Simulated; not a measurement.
**TaC (Fm-3m): Migdal–Eliashberg transition temperature**

Aim: the phonon-mediated transition temperature of TaC (Fm-3m) at ambient pressure, over a range of μ*. The cell shown first is a relaxed one, from steps not shown here.

Calculated with an electronic-structure code; DFT PBE, scalar-relativistic, plane waves, PAW; PAW set soft_1.

**Measured values to reproduce.**

“Superconductivity in centrosymmetric topological superconductor candidate TaC” (2021, arxiv:2102.02003) reports for TaC, by magnetic susceptibility (single crystal grown from Co flux, possibly slightly carbon deficient): superconducting transition temperature (Tc from magnetic susceptibility onset construction at 20 Oe) 10.3 K.

Most raw output is cut from this account.

**1. The cell after earlier relaxation steps**

The structure is cubic, space group Fm-3m (No. 225). The conventional cell has a = 4.476 Å, b = 4.476 Å, c = 4.476 Å, α = 90.00°, β = 90.00°, γ = 90.00°. Ta has 6 C at 2.24 Å nearest. C has 6 Ta at 2.24 Å nearest. Farther neighbours are not listed.

Coordinates:

```cif
data_structure
_symmetry_space_group_name_H-M 'Fm-3m'
_symmetry_Int_Tables_number 225
_cell_length_a 4.4758
_cell_length_b 4.4758
_cell_length_c 4.4758
_cell_angle_alpha 90.000
_cell_angle_beta 90.000
_cell_angle_gamma 90.000
_cell_volume 89.66
loop_
_atom_site_label
_atom_site_type_symbol
_atom_site_symmetry_multiplicity
_atom_site_Wyckoff_symbol
_atom_site_fract_x
_atom_site_fract_y
_atom_site_fract_z
_atom_site_occupancy
Ta1 Ta 4 a 0.00000 0.00000 0.00000 1
C1 C 4 b 0.50000 0.00000 0.00000 1
```

**2. Resistivity: q 4×4×4, k 12×12×12, scattering 20×20×20**

The run that gives the couplings also evaluates McMillan's and Allen and Dynes's formulas and, where asked, the Eliashberg equations, over a range of μ*.

Input file input.yaml:

```yaml
crystal:
  lattice:
    - [0.0, 2.2378791417, 2.2378791417]
    - [2.2378791417, 0.0, 2.2378791417]
    - [2.2378791417, 2.2378791417, 0.0]
  atoms:
    - { symbol: Ta, position: [0.0, 0.0, 0.0] }
    - { symbol: C, position: [0.5, 0.5, 0.5] }
kpoints:
  mp_grid: { grid: [12, 12, 12] }
hamiltonian:
  xc: pbe
  pseudopotentials: { kind: paw, paw: { folder: soft_1 } }
scf:
  occupations: { method: methfessel_paxton, width: 0.2 }
output:
  eigenvalues: true
phonons:
  method: dfpt
  qmesh: [4, 4, 4]
  temperatures: { t_max: 1000, t_step: 50 }
  qpath:
    path:
      - [[0.0, 0.0, 0.0], [0.5, 0.0, 0.5], [0.625, 0.25, 0.625]]
      - [[0.375, 0.375, 0.75], [0.0, 0.0, 0.0], [0.5, 0.5, 0.5], [0.5, 0.25, 0.75], [0.5, 0.0, 0.5]]
    npoints: 6
  electrical_resistivity:
    mesh: [20, 20, 20]
    temperatures: [20.0, 50.0, 80.0, 100.0, 150.0, 200.0, 273.0, 300.0, 400.0, 500.0, 600.0, 800.0]
  superconductivity: { mesh: [20, 20, 20] }
```

Command:

```sh
$ dft run input.yaml --threads 16 --pin off --max-ram 92160MiB --backend cuda --events-out ev --progress --plain --runs-dir out --max-vram 78GiB
```

Elapsed: 27 s, on 1 × NVIDIA GB200 with 16 threads of Arm Neoverse V2, shared host; peak memory 3.7 GiB.

This step gave:

```
volume per atom                                                                : 11.21 Å³/atom
metallic on mesh                                                               : yes
gap on the k-mesh                                                              : 0 eV
zero-point energy                                                              : 0.1349 eV/cell
share of imaginary modes in the plain interpolation between solved wavevectors : 0
highest frequency, solved or plainly interpolated                              : 649.0 cm⁻¹
Debye temperature (second moment)                                              : 802 K
resistivity at 300 K                                                           : 16.48 μΩ cm
coupling constant λ                                                            : 0.7996
density of states at the Fermi level                                           : 0.3154 states/eV a spin and cell
log mean phonon energy ħω_log                                                  : 21.37 meV
transport coupling constant λ_tr                                               : 1.061, 1.061, 1.061 (xx, yy, zz)
Drude plasma energy                                                            : 8.168, 8.168, 8.168 eV (xx, yy, zz)
resistivity times mean free path                                               : 7.071, 7.071, 7.071 × 10⁻¹⁶ Ω m² (xx, yy, zz)
second-moment phonon energy ħω₂                                                : 37.61 meV
coupling λ by branch                                                           : 0.288, 0.177, 0.16, 0.0548, 0.0544, 0.0663 (branches by rank of frequency)
```

Transition temperatures:

```csv
μ*,McMillan Tc (K),Allen–Dynes Tc (K),isotropic Fermi-surface Tc (K),isotropic full bandwidth Tc (K),anisotropic Fermi-surface Tc (K),anisotropic full bandwidth Tc (K),anisotropic narrow window Tc (K)
0.08,13.2,14,12.3,12.3,12.5,12.5,12.5
0.1,11.6,12.2,10.5,10.5,10.8,10.8,10.8
0.12,10.1,10.6,8.93,8.93,9.17,9.16,9.17
0.13,9.38,9.82,8.19,8.19,8.43,8.42,8.42
0.14,8.67,9.06,7.5,7.5,7.73,7.72,7.72
0.16,7.32,7.62,6.22,6.22,6.44,6.43,6.43
0.2,4.91,5.08,4.11,4.11,4.31,4.31,4.31
```

**3. Resistivity: q 4×4×4, k 20×20×20, scattering 28×28×28**

The next rung changes the k mesh of the density and its response; the scattering mesh, which samples the Fermi surface.

Changes to input.yaml since step 2:

```diff
@@ -9,3 +9,3 @@
 kpoints:
-  mp_grid: { grid: [12, 12, 12] }
+  mp_grid: { grid: [20, 20, 20] }
 hamiltonian:
@@ -27,4 +27,4 @@
   electrical_resistivity:
-    mesh: [20, 20, 20]
+    mesh: [28, 28, 28]
     temperatures: [20.0, 50.0, 80.0, 100.0, 150.0, 200.0, 273.0, 300.0, 400.0, 500.0, 600.0, 800.0]
-  superconductivity: { mesh: [20, 20, 20] }
+  superconductivity: { mesh: [28, 28, 28] }
```

Run time: 48 s. Hardware: 1 × NVIDIA GB200 with 16 threads; peak memory 3.9 GiB.

Numbers from this step:

* zero-point energy: 0.1364 eV/cell
* highest frequency, solved or plainly interpolated: 664.5 cm⁻¹
* Debye temperature (second moment): 809 K
* resistivity at 300 K: 16.9 μΩ cm
* coupling constant λ: 0.8163
* density of states at the Fermi level: 0.3169 states/eV a spin and cell
* log mean phonon energy ħω_log: 21.11 meV
* transport coupling constant λ_tr: 1.091, 1.091, 1.091 (xx, yy, zz)
* Drude plasma energy: 8.183, 8.183, 8.183 eV (xx, yy, zz)
* resistivity times mean free path: 7.037, 7.037, 7.037 × 10⁻¹⁶ Ω m² (xx, yy, zz)
* second-moment phonon energy ħω₂: 37.33 meV
* coupling λ by branch: 0.3, 0.18, 0.16, 0.055, 0.0547, 0.0666 (branches by rank of frequency)

Transition temperatures:

```csv
μ*,McMillan Tc (K),Allen–Dynes Tc (K),isotropic Fermi-surface Tc (K),isotropic full bandwidth Tc (K),anisotropic Fermi-surface Tc (K),anisotropic full bandwidth Tc (K),anisotropic narrow window Tc (K)
0.08,13.5,14.4,12.7,12.6,12.9,12.9,12.9
0.1,12,12.6,10.9,10.9,11.1,11.1,11.1
0.12,10.5,11,9.28,9.27,9.53,9.5,9.51
0.13,9.72,10.2,8.53,8.53,8.78,8.76,8.76
0.14,9.01,9.44,7.82,7.82,8.07,8.05,8.05
0.16,7.66,7.98,6.53,6.52,6.76,6.75,6.75
0.2,5.22,5.4,4.38,4.37,4.59,4.58,4.58
```

Between step 2 and this run (k-mesh 20×20×20 and scattering mesh 28×28×28) the value for the log mean phonon energy ħω_log moves from 21.4 meV to 21.1 meV.

**4. Coupling and resistivity: q 6×6×6, k 24×24×24, scattering 40×40×40**

The next rung changes the q mesh, which sets the reach of the force constants and couplings; the k mesh of the density and its response; the scattering mesh, which samples the Fermi surface.

input.yaml, the sections that differ from step 3:

```yaml
kpoints:
  mp_grid: { grid: [24, 24, 24] }
phonons:
  method: dfpt
  qmesh: [6, 6, 6]
  temperatures: { t_max: 1000, t_step: 50 }
  qpath:
    path:
      - [[0.0, 0.0, 0.0], [0.5, 0.0, 0.5], [0.625, 0.25, 0.625]]
      - [[0.375, 0.375, 0.75], [0.0, 0.0, 0.0], [0.5, 0.5, 0.5], [0.5, 0.25, 0.75], [0.5, 0.0, 0.5]]
    npoints: 6
  electrical_resistivity:
    mesh: [40, 40, 40]
    temperatures: [20.0, 50.0, 80.0, 100.0, 150.0, 200.0, 273.0, 300.0, 400.0, 500.0, 600.0, 800.0]
  superconductivity: { mesh: [40, 40, 40] }
# crystal, hamiltonian, scf, output: as in step 3
```

Run time: 3.2 min. Hardware: 1 × NVIDIA GB200 with 16 threads; peak memory 14 GiB.

This step gave:

| Property | Result |
| --- | --- |
| zero-point energy | 0.1356 eV/cell |
| highest frequency, solved or plainly interpolated | 665.4 cm⁻¹ |
| Debye temperature (second moment) | 806 K |
| resistivity at 300 K | 16.86 μΩ cm |
| coupling constant λ | 0.8145 |
| density of states at the Fermi level | 0.316 states/eV a spin and cell |
| log mean phonon energy ħω_log | 21.06 meV |
| transport coupling constant λ_tr | 1.089, 1.089, 1.089 (xx, yy, zz) |
| Drude plasma energy | 8.181, 8.181, 8.181 eV (xx, yy, zz) |
| resistivity times mean free path | 7.046, 7.046, 7.046 × 10⁻¹⁶ Ω m² (xx, yy, zz) |
| second-moment phonon energy ħω₂ | 37.31 meV |
| coupling λ by branch | 0.301, 0.179, 0.158, 0.0551, 0.0546, 0.0662 (branches by rank of frequency) |

Transition temperatures:

```csv
μ*,McMillan Tc (K),Allen–Dynes Tc (K),isotropic Fermi-surface Tc (K),isotropic full bandwidth Tc (K),anisotropic Fermi-surface Tc (K),anisotropic full bandwidth Tc (K),anisotropic narrow window Tc (K)
0.08,13.4,14.3,12.6,12.6,12.8,12.8,12.8
0.1,11.9,12.5,10.8,10.8,11.1,11,11
0.12,10.4,10.9,9.2,9.2,9.45,9.43,9.44
0.13,9.65,10.1,8.46,8.46,8.71,8.69,8.69
0.14,8.95,9.36,7.76,7.76,8,7.98,7.99
0.16,7.59,7.92,6.47,6.47,6.7,6.69,6.69
0.2,5.16,5.35,4.33,4.33,4.54,4.53,4.54
```

The Eliashberg function α²F has structure finer than the step of the table below, so its rows give means over 2.5 meV, whole bins alone (the curve runs from 0.324 to 82.5 meV). Peaks (meV: height): α²F 12.62: 0.774, 19.09: 0.674, 74.73: 1.18, 76.67: 0.623; α²F tr 12.62: 1.26, 19.09: 0.817, 74.73: 1.48, 76.67: 0.686.

Eliashberg function α²F against phonon energy; means over each step:

```csv
phonon energy (meV),α²F,α²F tr
2.5,1.5e-4,3.8e-6
5.0,7.8e-4,2.2e-4
7.5,0.00233,8.8e-4
10.0,0.0551,0.0798
12.5,0.561,0.878
15.0,0.481,0.702
17.5,0.398,0.510
20.0,0.431,0.489
22.5,0.0129,0.0123
25.0,0,0
27.5,0,0
30.0,0,0
32.5,0,0
35.0,0,0
37.5,0,0
40.0,0,0
42.5,0,0
45.0,0,0
47.5,0,0
50.0,0,0
52.5,0,0
55.0,0,0
57.5,0,0
60.0,0,0
62.5,0,0
65.0,0,0
67.5,0.117,0.0898
70.0,0.327,0.299
72.5,0.510,0.497
75.0,0.804,0.962
77.5,0.499,0.585
80.0,0.321,0.403
```

The Eliashberg function α²F has structure finer than the step of the table below, so its rows give means over 2 meV, whole bins alone (the curve runs from 0.324 to 82.5 meV). Peaks (meV: height): α²F 12.6: 0.774, 19.1: 0.674, 74.7: 1.18, 76.7: 0.623; Ta 12.6: 0.770, 19.1: 0.669; C 74.7: 1.18, 76.7: 0.620.

Eliashberg function α²F against phonon energy; means over each step:

```csv
phonon energy (meV),α²F,Ta,C
2,7.6e-5,7.6e-5,0
4,4.5e-4,4.5e-4,3.7e-6
6,0.00124,0.00118,8.7e-5
8,0.00282,0.00269,1.3e-4
10,0.0483,0.0480,3.1e-4
12,0.514,0.511,0.00218
14,0.501,0.499,0.00251
16,0.460,0.457,0.00252
18,0.415,0.412,0.00333
20,0.459,0.455,0.00341
22,0.0274,0.0273,1.2e-4
24,0,0,0
26,0,0,0
28,0,0,0
30,0,0,0
32,0,0,0
34,0,0,0
36,0,0,0
38,0,0,0
40,0,0,0
42,0,0,0
44,0,0,0
46,0,0,0
48,0,0,0
50,0,0,0
52,0,0,0
54,0,0,0
56,0,0,0
58,0,0,0
60,0,0,0
62,0,0,0
64,0,0,0
66,0.00176,9.8e-5,0.00166
68,0.178,0.00716,0.171
70,0.320,0.00744,0.312
72,0.484,0.00655,0.477
74,0.760,0.00550,0.754
76,0.650,0.00276,0.648
78,0.482,0.00136,0.480
80,0.325,3.3e-4,0.325
```

Anisotropic full-bandwidth solution, weighted at the Fermi level. Gaps:

```csv
mu*,T (K),mean gap (meV),5 % (meV),95 % (meV),mean Z
0.1,2.76,1.76,1.54,1.97,1.8
0.1,5.52,1.69,1.48,1.89,1.8
0.1,8.28,1.38,1.21,1.54,1.8
0.1,9.93,0.941,0.826,1.05,1.81
0.13,2.17,1.36,1.18,1.53,1.8
0.13,4.34,1.31,1.13,1.47,1.8
0.13,6.52,1.06,0.925,1.2,1.81
0.13,7.82,0.724,0.63,0.815,1.81
0.16,1.67,1.03,0.884,1.17,1.81
0.16,3.34,0.988,0.847,1.12,1.81
0.16,5.02,0.803,0.689,0.912,1.81
0.16,6.02,0.546,0.469,0.62,1.81
```

The dTc/da2F by phonon energy:

```csv
phonon energy (meV),dTc/da2F (K/meV)
2,-
4,3.89
6,4.13
8,4.02
10,3.80
12,3.56
14,3.33
16,3.11
18,2.92
20,2.74
22,2.57
24,2.43
26,2.30
28,2.18
30,2.07
32,1.97
34,1.88
36,1.79
38,1.71
40,1.63
42,1.57
44,1.50
46,1.45
48,1.39
50,1.33
52,1.29
54,1.24
56,1.20
58,1.16
60,1.12
62,1.09
64,1.05
66,1.01
68,0.988
70,0.959
72,0.930
74,0.903
76,0.878
78,0.854
80,0.831
82,0.809
```

The share of the Fermi-level states by lambda of a state:

```csv
lambda of a state,share of the Fermi-level states
0.648,0.0016
0.663,0.0142
0.677,0.0727
0.692,0.0682
0.706,0.0407
0.720,0.0445
0.735,0.0199
0.749,0.0429
0.764,0.026
0.778,0.038
0.792,0.0347
0.807,0.0546
0.821,0.0528
0.836,0.0558
0.850,0.0453
0.864,0.0688
0.879,0.0598
0.893,0.0936
0.907,0.0471
0.922,0.0361
0.936,0.0289
0.951,0.0161
0.965,0.0236
0.979,0.0142
```

**5. Outcome**

```
meshes                                 : q 6×6×6, k 24×24×24, scattering 40×40×40
coupling constant λ                    : 0.815
log mean phonon energy ħω_log          : 21.1 meV
Allen–Dynes Tc at μ* = 0.1             : 12.5 K
Allen–Dynes Tc at μ* = 0.13            : 10.1 K
anisotropic Eliashberg Tc at μ* = 0.1  : 11 K
anisotropic Eliashberg Tc at μ* = 0.13 : 8.69 K
```

In the last run (PBE, q 6×6×6, k 24×24×24, scattering 40×40×40), with λ = 0.81 and ħω_log = 21.1 meV, Tc at μ* = 0.13 is 9.7 K by McMillan's formula, 10 K by Allen and Dynes's and 8.7 K by the anisotropic Eliashberg equations. Allen and Dynes's formula meets the measured 10.3 K at μ* near 0.13. Raising μ* from 0.10 to 0.16 lowers the Allen–Dynes value from 12 to 7.9 K. The mean gap at a quarter of Tc gives 2Δ/k_B Tc = 3.63, against 3.53 in weak-coupling theory. By the run's own test λ is not converged in the fine mesh: it moves by 2 % between the two finest, and by up to 3 % in the other runs. The run's transport test calls it not converged in the mesh; ρ(300 K) moves by 3 % in the component that moves most. λ of these runs moves by 2 to 3 % between their two finest meshes, and Tc by more, so small gaps between the runs or to the measured value rank nothing. Over the runs, λ takes the values 0.800, 0.816 and 0.815, in the order shown. No spin–orbit coupling, which matters for Ta. μ* is a typed number, phonons are harmonic, and spin fluctuations are left out; at μ* = 0.13 McMillan's formula turns 1 % in λ into about 2.3 % in Tc.

Calculation against experiment:

| quantity | measured | Allen–Dynes, PBE, q 4×4×4, fine 20×20×20 | Eliashberg, PBE, q 4×4×4, fine 20×20×20 | Allen–Dynes, PBE, q 4×4×4, fine 28×28×28 | Eliashberg, PBE, q 4×4×4, fine 28×28×28 | Allen–Dynes, PBE, q 6×6×6, fine 40×40×40 | Eliashberg, PBE, q 6×6×6, fine 40×40×40 |
| --- | --- | --- | --- | --- | --- | --- | --- |
| superconducting transition temperature (μ* = 0.13) (kelvin) | 10.3 | 9.82 (-4.7 %) | 8.42 (-18.3 %) | 10.20 (-1.0 %) | 8.76 (-15.0 %) | 10.10 (-1.9 %) | 8.69 (-15.6 %) |

Measured values from arxiv:2102.02003 (2021).

How well it matches: For the superconducting transition temperature, of the levels listed nearest comes Allen–Dynes, PBE, q 4×4×4, fine 28×28×28 (-1.0 %, good agreement) and farthest Eliashberg, PBE, q 4×4×4, fine 20×20×20 (-18.3 %, fair agreement). Limits of convergence are named above.

[Logs are printed without paths, hosts, clocks, repeated set-up lines and the standing remarks that a program may print on its own settings, such as how far it seeks lower states.]

[Hosts, paths, dates, database ids (printed as entryN), source tags and the programs' standing remarks are cut or masked in the printed files.]
